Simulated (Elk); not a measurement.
**Does MnGa4 carry moments in Elk?**

Wanted: the moments of MnGa4 and the energy gained by spin polarisation.

Program: Elk 11.2.3 (patched build). Level of theory: PBE; all-electron APW+lo, Dirac cores, scalar-relativistic bands. Results are calculated unless marked as measured.

Experimental background.

For MnGa4, cubic PtHg4 type (annealed stoichiometric polycrystalline sample, 1.5 K), “Antiferromagnetic ground state in the MnGa4 intermetallic compound” (2018, arxiv:1802.03256) gives, by neutron powder diffraction: moment (ordered moment per Mn) 0.8 ± 0.03 μB.

## (1) Starting point

The structure is cubic, space group Im-3m (No. 229). Conventional cell: a = 5.544 Å, b = 5.544 Å, c = 5.544 Å, α = 90.00°, β = 90.00°, γ = 90.00°. Mn has 8 Ga at 2.40 Å nearest. Ga has 2 Mn at 2.40 Å nearest. Farther neighbours are not listed.

The cell comes from a database of computed structures and need not be the stable phase.

## (2) Start 1: ferro +

The parallel start comes first: it fits the smallest cell, keeps the most symmetry and shows whether parallel moments form.

The last three numbers of an atom's line are a seed field in its sphere. It points against the wanted moment and shrinks by the factor reducebf each loop.

Contents of elk.in:

```
tasks
  0

xctype
  20

rgkmax
  7.0

nempty
  12

swidth
  0.005

reducebf
  0.5

epsengy
  1e-05

maxscl
  100

lmaxi
  3

spinpol
  .true.

sppath
  './'

avec
  -5.23806455170 5.23806455170 5.23806455170
  5.23806455170 -5.23806455170 5.23806455170
  5.23806455170 5.23806455170 -5.23806455170

atoms
  2
  'Mn.in'
  1
  0.0000000000 0.0000000000 0.0000000000   0.000000 0.000000 -0.105000
  'Ga.in'
  4
  0.0000000000 0.0000000000 0.5000000000   0.000000 0.000000 0.000000
  0.0000000000 0.5000000000 0.0000000000   0.000000 0.000000 0.000000
  0.5000000000 0.0000000000 0.0000000000   0.000000 0.000000 0.000000
  0.5000000000 0.5000000000 0.5000000000   0.000000 0.000000 0.000000

ngridk
  6 6 6
```

Started as:

```
$ OMP_NUM_THREADS=2 elk
```

Numbers of over 12 decimals in the logs are rounded to 6 here.

The program printed:

```text
Warning(gndstate): core states of species 2 leak from the muffin-tin :   0.1707809587E-02

--- INFO.OUT ---
┌─────────────────────────┐
│ Elk code version 11.2.3 │
└─────────────────────────┘

All units are atomic (Hartree, Bohr, etc.)

┌─────────────────────────────────────────────────┐
│ Ground-state run starting from atomic densities │
└─────────────────────────────────────────────────┘

Lattice vectors :
  -5.238064552       5.238064552       5.238064552
   5.238064552      -5.238064552       5.238064552
   5.238064552       5.238064552      -5.238064552

Reciprocal lattice vectors :
  0.4885160594E-17  0.5997621111      0.5997621111
  0.5997621111      0.4885160594E-17  0.5997621111
  0.5997621111      0.5997621111      0.4885160594E-17

Unit cell volume      :    574.8738183
Brillouin zone volume :   0.4314863637

Muffin-tin inner radius fraction :   0.1000000000E-01

Nuclei treated as point charges

Species : 1 (Mn)
 parameters loaded from : Mn.in
 name : manganese
 nuclear charge    :   -25.00000000
 electronic charge :    25.00000000
 atomic mass :    100145.9370
 muffin-tin radius :    2.243148484
 number of radial points in muffin-tin :    993
 inner part over the whole radius :   0.9996597276E-02
 number on inner part of muffin-tin    :    699
 approximate nuclear radius :   0.7074591925E-04
 number of mesh points to nuclear radius :    331
 atomic positions (lattice), magnetic fields (Cartesian) :
  1 :   0.00000000  0.00000000  0.00000000    0.00000000  0.00000000 -0.10500000

Species : 2 (Ga)
 parameters loaded from : Ga.in
 name : gallium
 nuclear charge    :   -31.00000000
 electronic charge :    31.00000000
 atomic mass :    127097.2539
 muffin-tin radius :    2.243148484
 number of radial points in muffin-tin :    993
 inner part over the whole radius :   0.9993306840E-02
 number on inner part of muffin-tin    :    701
 approximate nuclear radius :   0.7562051033E-04
 number of mesh points to nuclear radius :    340
 atomic positions (lattice), magnetic fields (Cartesian) :
  1 :   0.00000000  0.00000000  0.50000000    0.00000000  0.00000000  0.00000000
  2 :   0.00000000  0.50000000  0.00000000    0.00000000  0.00000000  0.00000000
  3 :   0.50000000  0.00000000  0.00000000    0.00000000  0.00000000  0.00000000
  4 :   0.50000000  0.50000000  0.50000000    0.00000000  0.00000000  0.00000000

Total number of atoms per unit cell :    5
Total muffin-tin volume :    236.3919488
 ratio of muffin-tin to unit cell volume :   0.4112066706

Spin treatment :
 spin-polarised
 global magnetic field (Cartesian) :    0.000000000       0.000000000       0.000000000
 collinear magnetisation in z-direction

Number of Bravais lattice symmetries :   48
Number of crystal symmetries         :   48
Crystal has inversion symmetry
Real symmetric eigensolver will be used

k-point grid :      6     6     6
k-point offset :    0.000000000       0.000000000       0.000000000
k-point set is reduced with full crystal symmetry group
Total number of k-points :       16

Muffin-tin radius times maximum |G+k| :    7.000000000
 using average radius
Maximum |G+k| for APW functions       :    3.120613749
Maximum (1/2)|G+k|²                   :    4.869115084
Maximum |G| for potential and density :    12.00000000
Constant for pseudocharge density :    7
 order of it for each species :   14  14
 order of it for pair densities of each species (exact exchange by exxq0 0: 14) :   10  10
Radial integration step length :    1

G-vector grid sizes :     35    35    35
Number of G-vectors :    16757

Maximum angular momentum used for
 APW functions            :    8
 outer part of muffin-tin :    6
 inner part of muffin-tin :    3

Total nuclear charge    :   -149.0000000
Total core charge       :    82.00000000
Total valence charge    :    67.00000000
Total excess charge     :    0.000000000
Total electronic charge :    149.0000000

Effective Wigner radius, rₛ :   0.9729694796

Number of empty states         :     60
Total number of valence states :    188
Total number of core states    :     82

Third-order local-orbitals added for an l without core states : T
Total number of local-orbitals :     99

Exchange-correlation functional :     20     0     0
 Perdew-Burke-Ernzerhof, Phys. Rev. Lett. 77, 3865 (1996)
 gradient requirement :    1
 generalised gradient approximation (GGA)

Smearing type :    3
 Fermi-Dirac
Smearing width :   0.5000000000E-02
Effective electronic temperature (K) :    1578.875124

Mixing type :    3
 Broyden mixing, J. Phys. A: Math. Gen. 17, L317 (1984)

Kohn-Sham potential initialised from atomic data

┌──────────────────────────────┐
│ Self-consistent loop started │
└──────────────────────────────┘

┌─────────────────┐
│ Loop number : 1 │
└─────────────────┘

Energies :
 Fermi                       :     0.129782
 sum of occupied eigenvalues :     -5144.0932409567
 electron kinetic            :      9108.6682775758
 core electron kinetic       :      8447.3694881964
 Coulomb                     :     -17687.398693771
 Coulomb potential           :     -13761.942954566
 nuclear-nuclear             :     -1268.2960072395
 electron-nuclear            :     -19111.139171005
 Hartree                     :      2692.0364844738
 Madelung                    :     -10806.427216488
 xc potential                :     -490.76278314329
 xc effective B-field        :    -0.25021676532367E-01
 external B-field            :      0.000000
 exchange                    :     -348.94041277021
 correlation                 :     -7.207193
 electron entropic           :    -0.35608702259773E-02
 total energy                :     -8934.8815832241
 (external B-field energy excluded from total)

Density of states at Fermi energy :    42.57463081
 (states/Hartree/unit cell)

Estimated indirect band gap :   0.4534691494E-02
 from k-point 2 to k-point 12
Estimated direct band gap   :   0.1834689981E-01
 at k-point 5

Charges :
 core                        :    82.00000000
 valence                     :    67.00000000
 interstitial                :    6.679435798
 muffin-tins (core leakage)
  species : 1 (Mn)
   atom 1                    :    25.85498469     ( -0.2207844698E-06)
  species : 2 (Ga)
   atom 1                    :    29.11639488     (  0.1790612753E-02)
   atom 2                    :    29.11639488     (  0.1790612753E-02)
   atom 3                    :    29.11639488     (  0.1790612753E-02)
   atom 4                    :    29.11639488     (  0.1790612753E-02)
 total in muffin-tins        :    142.3205642
 total calculated charge     :    148.9924164
 total charge                :    149.0000000
 error                       :   0.7583596516E-02

Moments :
 interstitial                :  -0.4469248949E-01
 muffin-tins
  species : 1 (Mn)
   atom 1                    :    1.071273476
  species : 2 (Ga)
   atom 1                    :  -0.2448267908E-01
   atom 2                    :  -0.2448267908E-01
   atom 3                    :  -0.2448267908E-01
   atom 4                    :  -0.2448267908E-01
 total in muffin-tins        :   0.9733427600
 total moment                :   0.9286502706

┌─────────────────┐
│ Loop number : 2 │
└─────────────────┘

Energies :
 Fermi                       :     0.133501
 sum of occupied eigenvalues :     -5143.8401683472
 electron kinetic            :      9108.9018594059
 core electron kinetic       :      8447.8993655294
 Coulomb                     :     -17686.800623908
 Coulomb potential           :     -13763.504554248
 nuclear-nuclear             :     -1268.2960072395
 electron-nuclear            :     -19108.331622696
 Hartree                     :      2689.8270060269
 Madelung                    :     -10805.048346784
 xc potential                :     -489.17932244541
 xc effective B-field        :    -0.27228474756710E-01
 external B-field            :      0.000000
 exchange                    :     -348.81756224982
 correlation                 :     -7.206294
 electron entropic           :    -0.35502711107801E-02
 total energy                :     -8933.9261707454
 (external B-field energy excluded from total)

Density of states at Fermi energy :    42.39989089
 (states/Hartree/unit cell)

Estimated indirect band gap :   0.6461565897E-02
 from k-point 2 to k-point 12
Estimated direct band gap   :   0.1597449181E-01
 at k-point 5

Charges :
 core                        :    82.00000000
 valence                     :    67.00000000
 interstitial                :    6.767946229
 muffin-tins (core leakage)
  species : 1 (Mn)
   atom 1                    :    25.68393769     ( -0.2207842105E-06)
  species : 2 (Ga)
   atom 1                    :    29.13702902     (  0.1788086845E-02)
   atom 2                    :    29.13702902     (  0.1788086845E-02)
   atom 3                    :    29.13702902     (  0.1788086845E-02)
   atom 4                    :    29.13702902     (  0.1788086845E-02)
 total in muffin-tins        :    142.2320538
 total calculated charge     :    148.9924309
 total charge                :    149.0000000
 error                       :   0.7569112736E-02

Moments :
 interstitial                :  -0.6070383634E-01
 muffin-tins
  species : 1 (Mn)
   atom 1                    :    1.124818763
  species : 2 (Ga)
   atom 1                    :  -0.2920658532E-01
   atom 2                    :  -0.2920658532E-01
   atom 3                    :  -0.2920658532E-01
   atom 4                    :  -0.2920658532E-01
 total in muffin-tins        :    1.007992422
 total moment                :   0.9472885854

RMS change in Kohn-Sham potential (target) :    3.107784934     (  0.1000000000E-05)
Absolute change in total energy (target)   :   0.9554124787     (  0.1000000000E-04)

[... loops 3 to 21 left out ...]

┌──────────────────┐
│ Loop number : 22 │
└──────────────────┘

Energies :
 Fermi                       :     0.251286
 sum of occupied eigenvalues :     -5133.5051962433
 electron kinetic            :      9103.9182990162
 core electron kinetic       :      8447.0993601252
 Coulomb                     :     -17683.905847532
 Coulomb potential           :     -13775.717159570
 nuclear-nuclear             :     -1268.2960072395
 electron-nuclear            :     -19089.685733854
 Hartree                     :      2674.0758935614
 Madelung                    :     -10796.047267747
 xc potential                :     -461.70209757059
 xc effective B-field        :    -0.42329552726292E-02
 external B-field            :      0.000000
 exchange                    :     -347.95583055013
 correlation                 :     -7.201677
 electron entropic           :    -0.53027652063503E-02
 total energy                :     -8935.1503586347
 (external B-field energy excluded from total)

Density of states at Fermi energy :    62.71759553
 (states/Hartree/unit cell)

Estimated indirect band gap :   0.1412704443E-02
 from k-point 15 to k-point 10
Estimated direct band gap   :   0.1368309765E-01
 at k-point 5

Charges :
 core                        :    82.00000000
 valence                     :    67.00000000
 interstitial                :    7.623018574
 muffin-tins (core leakage)
  species : 1 (Mn)
   atom 1                    :    23.81541324     ( -0.2207851981E-06)
  species : 2 (Ga)
   atom 1                    :    29.39039205     (  0.1707809739E-02)
   atom 2                    :    29.39039205     (  0.1707809739E-02)
   atom 3                    :    29.39039205     (  0.1707809739E-02)
   atom 4                    :    29.39039205     (  0.1707809739E-02)
 total in muffin-tins        :    141.3769814
 total calculated charge     :    148.9928309
 total charge                :    149.0000000
 error                       :   0.7169060493E-02

Moments :
 interstitial                :  -0.5977907436E-02
 muffin-tins
  species : 1 (Mn)
   atom 1                    :   0.4076404316
  species : 2 (Ga)
   atom 1                    :  -0.9171437418E-02
   atom 2                    :  -0.9171437418E-02
   atom 3                    :  -0.9171437418E-02
   atom 4                    :  -0.9171437418E-02
 total in muffin-tins        :   0.3709546819
 total moment                :   0.3649767745

RMS change in Kohn-Sham potential (target) :   0.9966646719E-06 (  0.1000000000E-05)
Absolute change in total energy (target)   :   0.7749751603E-05 (  0.1000000000E-04)

Convergence targets achieved

┌──────────────────┐
│ Loop number : 23 │
└──────────────────┘

Energies :
 Fermi                       :     0.251283
 sum of occupied eigenvalues :     -5133.5051952106
 electron kinetic            :      9103.9182811539
 core electron kinetic       :      8447.0993494778
 Coulomb                     :     -17683.905840367
 Coulomb potential           :     -13775.717176049
 nuclear-nuclear             :     -1268.2960072395
 electron-nuclear            :     -19089.685701199
 Hartree                     :      2674.0758680708
 Madelung                    :     -10796.047252343
 xc potential                :     -461.70204897708
 xc effective B-field        :    -0.42456395709216E-02
 external B-field            :      0.000000
 exchange                    :     -347.95583685127
 correlation                 :     -7.201676
 electron entropic           :    -0.53012819265072E-02
 total energy                :     -8935.1503735283
 (external B-field energy excluded from total)

Density of states at Fermi energy :    62.69765191
 (states/Hartree/unit cell)

Estimated indirect band gap :   0.1439141959E-02
 from k-point 15 to k-point 10
Estimated direct band gap   :   0.1367285113E-01
 at k-point 5

Charges :
 core                        :    82.00000000
 valence                     :    67.00000000
 interstitial                :    7.623020437
 muffin-tins (core leakage)
  species : 1 (Mn)
   atom 1                    :    23.81540963     ( -0.2207854433E-06)
  species : 2 (Ga)
   atom 1                    :    29.39039248     (  0.1707809587E-02)
   atom 2                    :    29.39039248     (  0.1707809587E-02)
   atom 3                    :    29.39039248     (  0.1707809587E-02)
   atom 4                    :    29.39039248     (  0.1707809587E-02)
 total in muffin-tins        :    141.3769796
 total calculated charge     :    148.9928309
 total charge                :    149.0000000
 error                       :   0.7169066860E-02

Moments :
 interstitial                :  -0.6030689077E-02
 muffin-tins
  species : 1 (Mn)
   atom 1                    :   0.4082701188
  species : 2 (Ga)
   atom 1                    :  -0.9193595596E-02
   atom 2                    :  -0.9193595596E-02
   atom 3                    :  -0.9193595596E-02
   atom 4                    :  -0.9193595596E-02
 total in muffin-tins        :   0.3714957364
 total moment                :   0.3654650473

┌──────────────────────────────┐
│ Self-consistent loop stopped │
└──────────────────────────────┘

Warning : core states of species 2 leak from the muffin-tin :   0.1707809587E-02

Wrote STATE.OUT
```

It took 4.4 min on 2 threads of Arm Neoverse V2, shared host; peak memory 0.27 GiB; 8.7 min of CPU time.

Spin moment in the muffin-tin sphere by atom:

| atom | spin moment in the muffin-tin sphere (μB) |
| --- | --- |
| Mn1 | 0.408 |
| Ga2 | -0.009 |
| Ga3 | -0.009 |
| Ga4 | -0.009 |
| Ga5 | -0.009 |

Read from the output:

```yaml
density_of_states_at_the_fermi_level: 2.304 states/eV/cell
moment_between_the_spheres: -0.006031 μB
magnetization: 0.3655 μB
final_state: ferromagnetic
```

After 23 cycles the largest moment stands at 0.408 μB.

(Continued in part 2 of 2.)

[Logs and program files are shortened in this print: banners, set-up blocks, solver, clock and traceback lines can be left out without a mark of their own.]

[Logs are printed without paths, hosts, clocks, repeated set-up lines and the standing remarks that a program may print on its own settings, such as how far it seeks lower states.]

[Hosts, paths, dates, database ids (printed as entryN), source tags and the programs' standing remarks are cut or masked in the printed files.]

[Where a cell is said to come from a database of computed structures, the database is the Materials Project.]
